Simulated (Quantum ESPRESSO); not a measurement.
# How CsBr absorbs and reflects light

Aim: the dielectric function of CsBr, and the optical constants that follow from it. The cell comes from an older database entry, whose edges can differ from later determinations, mostly by under a per cent.

Method: DFT, PBE, plane waves with norm-conserving potentials (PseudoDojo), scalar-relativistic, independent-particle optical response without local fields and without the non-local commutator, in Quantum ESPRESSO 7.5.

Report form: the programs' logs are mostly left out.

The database entry behind the starting cell differs from later determinations by our own check (0.1 to 0.3 % short, probably kX units), so it need not match the best structure at ambient conditions.

**1. Starting point**

Symmetry: Pm-3m, No. 221, cubic system. Conventional cell: a = 4.286 Å, b = 4.286 Å, c = 4.286 Å, α = 90.00°, β = 90.00°, γ = 90.00°. Nearest to Cs lie 8 Br at 3.71 Å. Nearest to Br lie 8 Cs at 3.71 Å. Farther neighbours and most contacts between anions are not listed.

**2. Ground state**

First the ground state: is it a metal or has it a gap?

This step: DFT, PBE, plane waves with norm-conserving potentials (PseudoDojo), scalar-relativistic, ground state (Quantum ESPRESSO 7.5).

scf.in reads:

```
&control
  calculation = 'scf'
  prefix = 'x'
  outdir = './tmp'
  pseudo_dir = './'
  verbosity = 'high'
/
&system
  ibrav = 0
  nat = 2
  ntyp = 2
  ecutwfc = 70
  occupations = 'smearing'
  smearing = 'fd'
  degauss = 0.003675
  nbnd = 12
/
&electrons
  conv_thr = 1e-09
  electron_maxstep = 100
/
ATOMIC_SPECIES
  Cs 1.0 Cs.upf
  Br 1.0 Br.upf
CELL_PARAMETERS angstrom
  4.286000000000 0.000000000000 0.000000000000
  0.000000000000 4.286000000000 0.000000000000
  0.000000000000 0.000000000000 4.286000000000
ATOMIC_POSITIONS crystal
  Cs 0.000000000000 0.000000000000 0.000000000000
  Br 0.500000000000 0.500000000000 0.500000000000
K_POINTS automatic
  5 5 5 0 0 0
```

On the command line:

```sh
> mpirun -n 4 pw.x -nk 4 -in scf.in
```

It took 4.3 s on 4 MPI ranks of Arm Neoverse V1, shared host; peak memory 0.08 GiB; 17 s of CPU time.

Read-outs, printed or worked out from the files:

* total energy: -78.48 Ry
* gap on the k-mesh: 4.527 eV
* direct gap on the mesh: 4.527 eV

There is a gap, 4.53 eV on this mesh (points off the mesh can give less), so no carriers' term is needed.

**3. Ground state with the final occupations**

With the gap or the metal settled, the ground state is repeated with the fitting occupations, and the later steps take its density.

Changes to scf.in since step 2:

```diff
@@ -12,6 +12,3 @@
   ecutwfc = 70
-  occupations = 'smearing'
-  smearing = 'fd'
-  degauss = 0.003675
-  nbnd = 12
+  occupations = 'fixed'
 /
```

On the command line:

```sh
> mpirun -n 4 pw.x -nk 4 -in scf.in
```

It took 4 s on 4 MPI ranks; peak memory 0.08 GiB; 16 s of CPU time.

**4. Bands on the whole mesh, 8×8×8**

At the fixed density, many empty bands are solved on the mesh of the response, since the spectrum sums over them.

This step: DFT, PBE, plane waves with norm-conserving potentials (PseudoDojo), scalar-relativistic, bands at fixed density (Quantum ESPRESSO 7.5).

nscf.in, as its differences from scf.in of step 3:

```diff
@@ -1,3 +1,3 @@
 &control
-  calculation = 'scf'
+  calculation = 'nscf'
   prefix = 'x'
@@ -5,3 +5,2 @@
   pseudo_dir = './'
-  verbosity = 'high'
 /
@@ -13,2 +12,5 @@
   occupations = 'fixed'
+  nbnd = 39
+  nosym = .true.
+  noinv = .true.
 /
@@ -17,2 +19,3 @@
   electron_maxstep = 100
+  diago_full_acc = .true.
 /
@@ -29,2 +32,2 @@
 K_POINTS automatic
-  5 5 5 0 0 0
+  8 8 8 0 0 0
```

On the command line:

```sh
> mpirun -n 4 pw.x -nk 4 -in nscf.in
```

Run time: 8.8 min. Hardware: 4 MPI ranks; peak memory 0.07 GiB.

**5. Dielectric function**

With the density converged, the vertical transitions are summed over the zone.

This step: DFT, PBE, plane waves with norm-conserving potentials (PseudoDojo), scalar-relativistic, independent-particle optical response without local fields and without the non-local commutator (Quantum ESPRESSO 7.5).

epsilon.in reads:

```
&inputpp
  prefix = 'x'
  outdir = './tmp'
  calculation = 'eps'
/
&energy_grid
  smeartype = 'gauss'
  intersmear = 0.3
  wmin = 0.0
  wmax = 22
  nw = 500
/
```

On the command line:

```sh
> mpirun -n 4 epsilon.x -nk 4 -in epsilon.in
```

The job ended after 1.9 s (4 MPI ranks; peak memory 0.05 GiB).

Numbers from this step:

```
electronic dielectric constant ε∞, mean over x, y and z (by symmetry where fewer were run) : 3.165
main peak of Im epsilon, first axis                                                        : 6.649 eV
```

The Im ε, any direction has structure finer than the step of the table below, so its rows give means over 1 eV, whole bins alone (the curve runs from 0 to 22 eV). Peaks (eV: height): 6.7: 4.96, 8.3: 4.32, 12.1: 3.70.

Values under the direct gap are tails of Lorentzian lines. Im ε, any direction against photon energy; means over each step:

photon energy (eV), Im ε, any direction and a bar:
```
        1       0.01 
        2       0.02 
        3       0.05 
        4       0.13 #
        5       0.80 ######
        6       3.32 ##########################
        7       3.77 ##############################
        8       3.76 ##############################
        9       2.52 ####################
       10       1.23 ##########
       11       1.27 ##########
       12       3.16 #########################
       13       2.91 #######################
       14       2.46 ####################
       15       2.24 ##################
       16       1.23 ##########
       17       0.85 #######
       18       0.76 ######
       19       0.58 #####
       20       0.38 ###
       21       0.32 ##
```

Re ε, any direction against photon energy:

```
photon energy (eV)  Re ε, any direction
               0.0                 3.17
               0.5                 3.17
               1.0                 3.20
               1.5                 3.24
               2.0                 3.31
               2.5                 3.40
               3.0                 3.53
               3.5                 3.72
               4.0                 4.00
               4.5                 4.44
               5.0                 4.98
               5.5                 5.47
               6.0                 5.87
               6.5                 3.54
               7.0                 2.26
               7.5                 2.49
               8.0                 2.43
               8.5                0.597
               9.0              -0.0514
               9.5                0.520
              10.0                 1.02
              10.5                 1.44
              11.0                 1.98
              11.5                 2.95
              12.0                 2.27
              12.5                0.910
              13.0                0.405
              13.5                0.480
              14.0                0.258
              14.5                0.192
              15.0               -0.685
              15.5               -0.714
              16.0               -0.730
              16.5               -0.418
              17.0               -0.213
              17.5               -0.185
              18.0              -0.0142
              18.5               -0.184
              19.0               -0.111
              19.5              -0.0759
              20.0               0.0586
              20.5               0.0982
              21.0                0.177
              21.5                0.166
              22.0                0.195
```

The refractive index n and extinction k by photon energy:

```csv
photon energy (eV),n,k
0,1.78,0
1,1.79,0.00288
2,1.82,0.00649
3,1.88,0.0123
4,2.00,0.0270
5,2.24,0.175
6,2.51,0.668
7,1.76,0.915
8,1.83,0.962
9,1.05,1.07
10,1.13,0.514
11,1.47,0.443
12,1.80,0.988
13,1.32,1.15
14,1.15,1.03
15,0.921,1.24
16,0.587,1.04
17,0.628,0.779
18,0.631,0.642
19,0.508,0.608
20,0.476,0.410
21,0.515,0.296
22,0.497,0.228
```

The loss function −Im 1/ε at q → 0, any direction has structure finer than the step of the table below, so its rows give means over 1 eV, whole bins alone (the curve runs from 0 to 22 eV). Peaks (eV: height): 9.5: 0.634, 20.4: 2.85, 21.6: 2.66.

Values under the direct gap are tails of Lorentzian lines. Loss function −Im 1/ε at q → 0, any direction against energy loss; means over each step:

energy loss (eV), loss function −Im 1/ε at q → 0, any direction and a bar:
```
        1       0.00 
        2       0.00 
        3       0.00 
        4       0.01 
        5       0.03 
        6       0.08 #
        7       0.19 ##
        8       0.21 ##
        9       0.43 #####
       10       0.48 ######
       11       0.21 ##
       12       0.21 ##
       13       0.34 ####
       14       0.41 #####
       15       0.42 #####
       16       0.66 ########
       17       1.07 #############
       18       1.30 ###############
       19       1.67 ###################
       20       2.57 ##############################
       21       2.51 #############################
```

The reflectivity at normal incidence, any direction has structure finer than the step of the table below, so its rows give means over 0.5 eV, whole bins alone (the curve runs from 0 to 22 eV). Peaks (eV: height): 6.70: 23.8, 8.77: 26.7, 13.71: 23.4, 16.05: 35.1, 17.24: 28.1, 18.52: 25.0, 19.35: 28.8.

The reflectivity at normal incidence, any direction by photon energy; means over each step:

```
photon energy (eV)  reflectivity at normal incidence, any direction (%)
               0.5                                                 7.90
               1.0                                                 8.00
               1.5                                                 8.18
               2.0                                                 8.45
               2.5                                                 8.82
               3.0                                                 9.34
               3.5                                                 10.1
               4.0                                                 11.1
               4.5                                                 12.8
               5.0                                                 15.0
               5.5                                                 17.2
               6.0                                                 21.1
               6.5                                                 23.5
               7.0                                                 18.2
               7.5                                                 17.4
               8.0                                                 18.8
               8.5                                                 24.9
               9.0                                                 21.8
               9.5                                                 11.7
              10.0                                                 6.58
              10.5                                                 4.51
              11.0                                                 6.95
              11.5                                                 11.2
              12.0                                                 18.1
              12.5                                                 20.5
              13.0                                                 20.3
              13.5                                                 20.4
              14.0                                                 19.8
              14.5                                                 21.3
              15.0                                                 29.7
              15.5                                                 31.3
              16.0                                                 33.7
              16.5                                                 29.6
              17.0                                                 24.5
              17.5                                                 24.3
              18.0                                                 18.7
              18.5                                                 23.1
              19.0                                                 23.2
              19.5                                                 25.9
              20.0                                                 19.3
              20.5                                                 17.9
              21.0                                                 13.8
              21.5                                                 13.9
```

At chosen wavelengths:

| wavelength (nm) | n | k | R (%) | 1/α |
| --- | --- | --- | --- | --- |
| 1550 | 1.79 | 0.002 | 7.9 | 54 µm |
| 800 | 1.80 | 0.005 | 8.2 | 14 µm |
| 532 | 1.83 | 0.008 | 8.7 | 5.3 µm |
| 450 | 1.86 | 0.011 | 9.1 | 3.4 µm |
| 405 | 1.88 | 0.013 | 9.4 | 2.5 µm |
| 308 | 2.00 | 0.028 | 11.2 | 882 nm |
| 248 | 2.24 | 0.175 | 14.9 | 113 nm |

Below the direct gap, k and the depth come from the tails of the Lorentzian lines, not from transitions.

Rows near the edge hang on the gap, which this functional as a rule makes too small, and phonon-assisted absorption is left out.

**6. Outcome**

```
electronic dielectric constant ε∞, mean over x, y and z (by symmetry where fewer were run) (independent particles) : 3.17
main peak of Im epsilon, first axis                                                                                : 6.65 eV
```

**Reading.** At this level (PBE, independent particles) CsBr has ε∞ = 3.17 and n = 1.79 at 1550 nm, and Im ε peaks at 6.6 eV. Distinct maxima of Im ε, read by a parabola through the highest points, lie at 6.65 eV (5.0), 8.34 eV (4.3), 12.10 eV (3.7) and 12.48 eV (3.7). Excitons and phonon-assisted transitions are missing, and so are local fields; PBE gaps are as a rule too small, which pulls the onset down and ε∞ up. Spin-orbit coupling is left out although heavy atoms are present. epsilon.x leaves out the commutator of the non-local potential, so its intensities are off, as a rule too high. The sum runs over mesh points, so small or evenly spaced maxima can still be ripples of the mesh.

[Machine, clock, banner and «Message from routine» lines are left out of the logs.]

[Logs are printed without paths, hosts, clocks, repeated set-up lines and the standing remarks that a program may print on its own settings, such as how far it seeks lower states.]

[Hosts, paths, dates, database ids (printed as entryN), source tags and the programs' standing remarks are cut or masked in the printed files.]
